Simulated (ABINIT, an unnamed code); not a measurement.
# Do two plane-wave codes agree on AlBO3 (R-3c)?, part 2 of 3

Aim: repeat a many-body step on AlBO3 (R-3c) in a second program.

ABINIT 10.8.3 and the unnamed code; PBEsol and many-body steps on it, plane waves. Known limits of the many-body steps: not at the basis limit.

So far. Step 3 (Screening, 4×4×4 mesh, 120 bands, screening to 141.5 eV): Local fields lower ε∞ by 8 %. Step 4 (ABINIT, norm-conserving, Godby-Needs plasmon pole): The gap on the mesh goes from 5.83 eV to 8.42 eV, a correction of +2.59 eV.

### 6. ABINIT, norm-conserving, contour deformation

This step: G0W0 on PBEsol, plane waves, norm-conserving pseudopotentials.

Contents of run.abi:

```
acell 3*1.0 Angstrom
rprim 
  2.231899999996 1.288588065802 4.581666666700
  -2.231899999996 1.288588065802 4.581666666700
  0.000000000000 -2.577176131604 4.581666666700
ntypat 3
znucl 13 5 8
natom 10
typat 1 1 2 2 3 3 3 3 3 3
xred 
  0.000000000000 -0.000000000000 -0.000000000000
  0.500000000000 0.500000000000 0.500000000000
  0.250000000000 0.250000000000 0.250000000000
  0.750000000000 0.750000000000 0.750000000000
  0.940980000000 0.559020000000 0.250000000000
  0.250000000000 0.940980000000 0.559020000000
  0.559020000000 0.250000000000 0.940980000000
  0.059020000000 0.440980000000 0.750000000000
  0.750000000000 0.059020000000 0.440980000000
  0.440980000000 0.750000000000 0.059020000000
pp_dirpath "pseudos"
pseudos "Al.upf, B.upf, O.upf"
ecut 36
ngkpt 4 4 4
nshiftk 1
shiftk 0 0 0
kptopt 1
chksymbreak 0
istwfk *1
occopt 1
irdwfk 1
optdriver 4
nband 120
gwcalctyp 2
ecutsigx 36
symsigma 1
nkptgw 2
kptgw 
  0.0000000000 0.0000000000 0.0000000000
  0.2500000000 0.2500000000 0.2500000000
bdgw 
  23 26
  23 26
ecuteps 5.2
irdscr 1
indata_prefix "in"
outdata_prefix "out"
tmpdata_prefix "tmp"
```

Started as:

```sh
> OMP_NUM_THREADS=1 mpirun -n 8 abinit run.abi > log
```

Numbers of over 12 decimals in the logs are rounded to 6 here.

The program printed:

```text
.Version 10.8.3 of ABINIT. v10.8.2 released Aug 2026.

 Symmetries : space group R-3 c (#167); Bravais hR (rhombohedral)
[... echo of the input left out ...]
== DATASET  1 ==================================================================
-   mpi_nproc: 8, omp_nthreads: 1 (-1 if OMP is not activated)

--- !DatasetInfo
iteration_state: {dtset: 1, }
dimensions: {natom: 10, nkpt: 13, mband: 120, nsppol: 1, nspinor: 1, nspden: 1, mpw: 5535, }
cutoff_energies: {ecut:  36.0, pawecutdg:  -1.0, }
electrons: {nelect:   4.80000000E+01, charge:   0.00000000E+00, occopt:   1.00000000E+00, tsmear:   1.00000000E-02, }

 SIGMA: Calculation of the GW corrections

 Based on a program developped by R.W. Godby, V. Olevano, G. Onida, and L. Reining.
 Incorporated in ABINIT by V. Olevano, G.-M. Rignanese, and M. Torrent.
.Using double precision arithmetic ; gwpc =  8

[... cell and pseudopotentials left out ...]
--------------------------------------------------------------------------------

 ==== K-mesh for the wavefunctions ====
 Number of points in the irreducible wedge :    13
[... list of points left out ...]
 Together with 12 symmetry operations and time-reversal symmetry
 yields    64 points in the full Brillouin Zone.

 ==== Q-mesh for screening function ====
 Number of points in the irreducible wedge :    13
[... list of points left out ...]
 Together with 12 symmetry operations and time-reversal symmetry
 yields    64 points in the full Brillouin Zone.

 vcoul_init : cutoff-mode = AUXILIARY_FUNCTION
 q-points for optical limit:   1
     1)      0.000010    0.000020    0.000030
 setmesh: FFT mesh size selected  =    54x   54x   54
          total number of points  =       157464

 Number of electrons calculated from density =   48.0000; Expected =   48.0000
[...]
number of omega for Sigma on real axis              0
 max omega for Sigma on real axis  [eV]           0.00
 zcut for avoiding poles [eV]                     0.10

 EPSILON^-1 parameters (SCR file):
 dimension of the eps^-1 matrix on file            291
 dimension of the eps^-1 matrix used               291
 number of plane-waves for wavefunctions          5519
 number of bands                                   120
 number of q-points in IBZ                          13
 number of frequencies                              24
 number of real frequencies                         16
 number of imag frequencies                          8

 matrix elements of self-energy operator (all in [eV])

 Perturbative Calculation

--- !SelfEnergy_ee
iteration_state: {dtset: 1, }
kpoint     : [   0.000,    0.000,    0.000, ]
spin       : 1
KS_gap     :    6.058
QP_gap     :    8.792
Delta_QP_KS:    2.734
data: !SigmaeeData |
     Band     E0 <VxcDFT>   SigX SigC(E0)      Z dSigC/dE  Sig(E)    E-E0       E
       23   4.926 -20.480 -26.336   4.622   0.804  -0.244 -21.472  -0.992   3.934
       23   0.000   0.000   0.000   0.000   0.000   0.000   0.000   0.000   0.000
       24   4.926 -20.480 -26.336   4.622   0.804  -0.244 -21.472  -0.992   3.934
[...]
--- !SelfEnergy_ee
iteration_state: {dtset: 1, }
kpoint     : [   0.250,    0.250,    0.250, ]
spin       : 1
KS_gap     :    6.027
QP_gap     :    8.652
Delta_QP_KS:    2.625
data: !SigmaeeData |
     Band     E0 <VxcDFT>   SigX SigC(E0)      Z dSigC/dE  Sig(E)    E-E0       E
[...]
26  12.448 -15.211  -9.690  -3.512   0.837  -0.195 -13.530   1.681  14.129
       26   0.000   0.000   0.000  -0.001   0.000   0.000  -0.001  -0.001  -0.001

== END DATASET(S) ==============================================================
================================================================================

 -outvars: echo values of variables after computation  --------
           etotal      0.0000000000E+00
            nband         120
             nkpt          13
          spgroup         167
 [... the other variables as echoed above ...]

 Calculation completed.
```

This step gave:

```
G0W0 gap on the points computed              : 8.424 eV
starting gap on the mesh                     : 5.828 eV
k of the valence top                         : 0, 0, 0
k of the conduction bottom                   : 0.25, 0.25, 0.25
Z at the valence top                         : 0.804
Z at the conduction bottom                   : 0.846
least direct G0W0 gap on the computed points : 8.651 eV
```

Against G0W0 in ABINIT (4×4×4 mesh, 120 bands, screening to 141.5 eV, Godby-Needs plasmon pole), the gap moves by +0.002 eV.

### 7. The unnamed code, norm-conserving, Godby-Needs plasmon pole

This step: unnamed code; G0W0 on PBEsol, plane waves, norm-conserving pseudopotentials.

G0W0 replaces the xc potential by the self-energy, built once from these orbitals. Only a window of levels is corrected, while the sums run over the empty bands that the input names.

Contents of input.yaml:

```yaml
crystal:
  lattice:
    - [2.2319, 1.2885880658, 4.5816666667]
    - [-2.2319, 1.2885880658, 4.5816666667]
    - [0.0, -2.5771761316, 4.5816666667]
  atoms:
    - { symbol: Al, position: [0.0, 0.0, 0.0] }
    - { symbol: Al, position: [0.5, 0.5, 0.5] }
    - { symbol: B, position: [0.25, 0.25, 0.25] }
    - { symbol: B, position: [0.75, 0.75, 0.75] }
    - { symbol: O, position: [0.94098, 0.55902, 0.25] }
    - { symbol: O, position: [0.25, 0.94098, 0.55902] }
    - { symbol: O, position: [0.55902, 0.25, 0.94098] }
    - { symbol: O, position: [0.05902, 0.44098, 0.75] }
    - { symbol: O, position: [0.75, 0.05902, 0.44098] }
    - { symbol: O, position: [0.44098, 0.75, 0.05902] }
kpoints:
  mp_grid: { grid: [4, 4, 4] }
hamiltonian:
  xc: pbesol
  pseudopotentials: { kind: nc, accuracy: standard }
scf:
  occupations: { method: fixed }
gw:
  n_empty_bands: 96
  ecut_chi: 141.5
  qp_bands: [v2, c2]
  qp_kpoints: [[0.0, 0.0, 0.0], [0.25, 0.25, 0.25]]
  screening: { model: godby_needs }
  pair_densities: pseudo
  plasmon_pole_fit_frequency: 28.9332
basis:
  ecutwfc: 979.61
```

Started as:

```sh
> dft run input.yaml --threads 8 --pin off --max-ram 18432MiB --backend cpu --events-out ev --progress --plain --runs-dir out
```

The program printed:

```text
Warning: basis.ecutwfc = 979.61 eV is below the records' recommended 1142.878222 eV, and the density's cutoff is lower with it unless basis.ecutrho_ratio is high enough to keep the records' density cutoff: compare with a run at a higher cutoff
Engine: dft, aarch64-unknown-linux-gnu
Pseudopotentials: kind: nc
Pseudopotential: Al, nc, valence charge 3, recommended cutoff 544.227725 eV (normal), Al.nc.paw (PseudoDojo's, or run here from an input of PseudoDojo's; its table is named by hamiltonian.pseudopotentials.accuracy)
Pseudopotential: B, nc, valence charge 3, recommended cutoff 1034.032677 eV (normal), B.nc.paw (PseudoDojo's, or run here from an input of PseudoDojo's; its table is named by hamiltonian.pseudopotentials.accuracy)
Pseudopotential: O, nc, valence charge 6, recommended cutoff 1142.878222 eV (normal), O.nc.paw (PseudoDojo's, or run here from an input of PseudoDojo's; its table is named by hamiltonian.pseudopotentials.accuracy)
Functional definition: PBEsol
  exchange = pbesol_x
  correlation = pbesol_c
Crystal: 10 atoms, lattice volume = 79.061 Å³
Basis set: ecut = 979.61 eV, 5519 PW (Γ)
Bands: 34, of which v1, the nominal top of the filled ones, is band 24 counted from 1 (23 counted from 0)
Symmetry: 12 space group operations
Space group: R-3c (ITA 167), of the structure as read, at distance tolerance 4.3e-5 Å
k-points: 13 of 64
Non-local potential: Al, projectors of the file, l = 0: 2, l = 1: 2, l = 2: 2
Non-local potential: B, projectors of the file, l = 0: 2, l = 1: 2
Non-local potential: O, projectors of the file, l = 0: 2, l = 1: 2, l = 2: 1
Initial density: superposition of atomic densities (chi_scale 0.1, normalization cell, long waves kept (reshape's long-wave potential 0.00 eV rms))
Initial wavefunctions: pseudopotential atomic-orbital guess
Functional: x = pbesol(κ = 0.804, μ = 0.123457), c = pbesol(β = 0.046)
SCF iter   1: F=—  HF=-2996.039542 eV  |F-HF|=—  |Δ(HF+E_count)|=         —  Δρ=1.37e-1  dr2=1.22e1  ethr=3.10e-3  ⟨swp⟩=4.7  Hψ=1728  notcnv=0  defer=101
preconditioner: auto → Resta (q_TF=auto, 2.511 Å⁻¹)  ε∞=3.4  [insulator: Δε(μ)=7.267 eV  Ē_g=18.849 eV  n_scr=20 (ndim 8)  ℏωp=28.9 eV  f_vac=0.000  ε∞_Penn≈3.4]
SCF iter   2: F=—  HF=-2992.378419 eV  |F-HF|=—  |Δ(HF+E_count)|=    3.66e0  Δρ=4.84e-2  dr2=1.04e0  ethr=3.10e-3  ⟨swp⟩=3.0  Hψ=944  notcnv=0  defer=98
SCF iter   3: F=—  HF=-2992.157868 eV  |F-HF|=—  |Δ(HF+E_count)|=   2.21e-1  Δρ=2.10e-2  dr2=1.91e-1  ethr=2.18e-3  ⟨swp⟩=2.9  Hψ=449  notcnv=0  defer=103
SCF iter   4: F=—  HF=-2992.139704 eV  |F-HF|=—  |Δ(HF+E_count)|=   1.82e-2  Δρ=2.37e-3  dr2=3.65e-3  ethr=3.99e-4  ⟨swp⟩=4.0  Hψ=763  notcnv=0  defer=104
SCF iter   5: F=—  HF=-2992.140322 eV  |F-HF|=—  |Δ(HF+E_count)|=   6.17e-4  Δρ=5.75e-4  dr2=2.71e-4  ethr=7.60e-6  ⟨swp⟩=3.0  Hψ=720  notcnv=0  defer=104
SCF iter   6: F=—  HF=-2992.140213 eV  |F-HF|=—  |Δ(HF+E_count)|=   1.08e-4  Δρ=9.61e-5  dr2=6.01e-6  ethr=5.64e-7  ⟨swp⟩=2.0  Hψ=701  notcnv=0  defer=103
SCF iter   7: F=—  HF=-2992.140217 eV  |F-HF|=—  |Δ(HF+E_count)|=   3.64e-6  Δρ=2.34e-5  dr2=4.38e-7  ethr=1.25e-8  ⟨swp⟩=2.2  Hψ=712  notcnv=0  defer=100
SCF iter   8: F=-2992.140217 eV  HF=-2992.140217 eV  |F-HF|=1.22e-9  |Δ(HF+E_count)|=   7.89e-8  Δρ=3.39e-6  dr2=6.19e-9  ethr=2.08e-10  ⟨swp⟩=15.2  Hψ=2553  notcnv=0
SCF 1 converged in 8 iterations: F = -2992.140217 eV  dr2 = 6.19e-9
NSCF: frozen V_eff on 13 k-points
G₀W₀ screening: q 1/13
[... further progress lines ...]
NSCF: frozen V_eff on 1 k-points
NSCF: frozen V_eff on 1 k-points
[...]
SCF converged after 8 iterations
Free energy (F): -2992.140217 eV
Harris-Foulkes:  -2992.140217 eV  (|F-HF|=1.22e-9)
Internal energy: -2992.140217 eV  (E = F + TS)
E sigma→0 (E₀):  -2992.140217 eV
Fermi energy:    7.228581 eV
--- Per-component energies (eV) ---
  E_band       = -2.594164
  E_kinetic    = 2006.760101
  E_local      = -2102.144123  (includes V_loc(G=0)·N_el)
  E_nonlocal   = -420.402675
  E_hartree    = 714.013928
  E_xc         = -812.250644
  E_vxc        = -914.835043  (∫ρ·V_xc dr)
  E_ewald      = -2378.116803
  E_smearing   = -0.000000  (= −TS)
  E_closure    = 0.000000  (closes the sum)
  Σ components = -2992.140217   (vs F -2992.140217, Δ=0.00e0)
--- Band table (eV; the first three rows and the last of 13) ---
  k-point 0: bands = [... 20 lower, 6.1248, 6.3616, 7.2286, 7.2286, 13.2869, 13.6776, 15.7523, 18.1500, ... 6 higher]
  k-point 1: bands = [... 20 lower, 5.9236, 6.4296, 6.6721, 7.0989, 13.5207, 14.7964, 14.9835, 17.6212, ... 6 higher]
  k-point 2: bands = [... 20 lower, 5.8126, 5.8126, 6.9352, 6.9352, 14.0461, 14.0461, 16.7199, 16.7199, ... 6 higher]
  k-point 12: bands = [... 20 lower, 6.5707, 6.5707, 6.5707, 6.5707, 13.6319, 13.6319, 16.3873, 16.3873, ... 6 higher]
--- G₀W₀: ω_p = 28.9332 eV, 64 q-points, 96 empty bands' worth ---
  eigenvalues of the whole cell's RPA ε∞ on this k-mesh (on a slab, of 1 + 4πα/V) = 2.9061, 3.1764, 3.1764; static W/v taken at q = 0 is 0.322780
  GN-PPA: 1886124/5861689 pairs with Re ω̃² < 0 across q-mesh
  bands read: the sum over 120 bands ends inside a degenerate multiplet in 2 slots, whose members it reads at an even weight; the widest, k=12: bands 119 to 122 (counted from 1) at 2/4 each
    ik  band        ε_KS         Σx   Σc(E_QP)       V_xc       Z   E_QP_lin       E_QP  E_QP is
     0    23      7.2286   -26.4530     4.9372   -20.4803  0.8141     6.1878     6.1930  root
     0    24      7.2286   -26.4530     4.9372   -20.4803  0.8141     6.1878     6.1930  root
     0    25     13.2869    -7.1765    -4.0477   -12.9289  0.8473    15.0026    14.9916  root
     0    26     13.6776    -8.9051    -3.8371   -14.1270  0.8508    15.0691    15.0624  root
     7    23      7.0295   -26.3285     4.9274   -20.3351  0.8145     5.9579     5.9635  root
     7    24      7.0295   -26.3285     4.9274   -20.3351  0.8145     5.9579     5.9635  root
     7    25     13.0564    -6.1338    -4.1741   -11.8692  0.8531    14.6269    14.6177  root
     7    26     14.7509    -9.6914    -3.8778   -15.2110  0.8434    16.4029    16.3927  root
```

Elapsed: 25 s, on 8 threads; peak memory 1.1 GiB.

In the SCF lines HF is the Harris–Foulkes energy and dr2 the Hartree energy of the density residual, in eV; the loop may stop once dr2 is under the threshold and the program's other checks hold. Hψ counts applications of the Hamiltonian.

Numbers from this step:

| Property | Result |
| --- | --- |
| G0W0 gap on the points computed | 8.425 eV |
| starting gap on the mesh | 5.828 eV |
| Z at the valence top | 0.8141 |
| Z at the conduction bottom | 0.8531 |
| k of the valence top | 0, 0, 0 |
| k of the conduction bottom | 0.25, 0.25, 0.25 |
| gap by the linearised equation | 8.439 eV |

Against G0W0 in ABINIT (4×4×4 mesh, 120 bands, screening to 141.5 eV, Godby-Needs plasmon pole), the gap moves by +0.003 eV.

[end of part 2 of 3]

[Paths, hosts, dates, memory and timing lines, banners, echoed tables and standing remarks are left out of the program output.]

[Logs are printed without paths, hosts, clocks, repeated set-up lines and the standing remarks that a program may print on its own settings, such as how far it seeks lower states.]

[Runs of the session that timed out or met a known fault of the program may be left out.]

[Hosts, paths, dates, database ids (printed as entryN), source tags and the programs' standing remarks are cut or masked in the printed files.]

[G0W0 gaps are taken among the corrected bands and points alone; a level outside them can change the order at an edge.]

[Where the unnamed code stands beside ABINIT at settings called matched, ABINIT's density can come from a denser mesh and the files from another edition; pairs whose starting gaps differed by over 0.03 eV were left out, so agreement reads better than it is.]
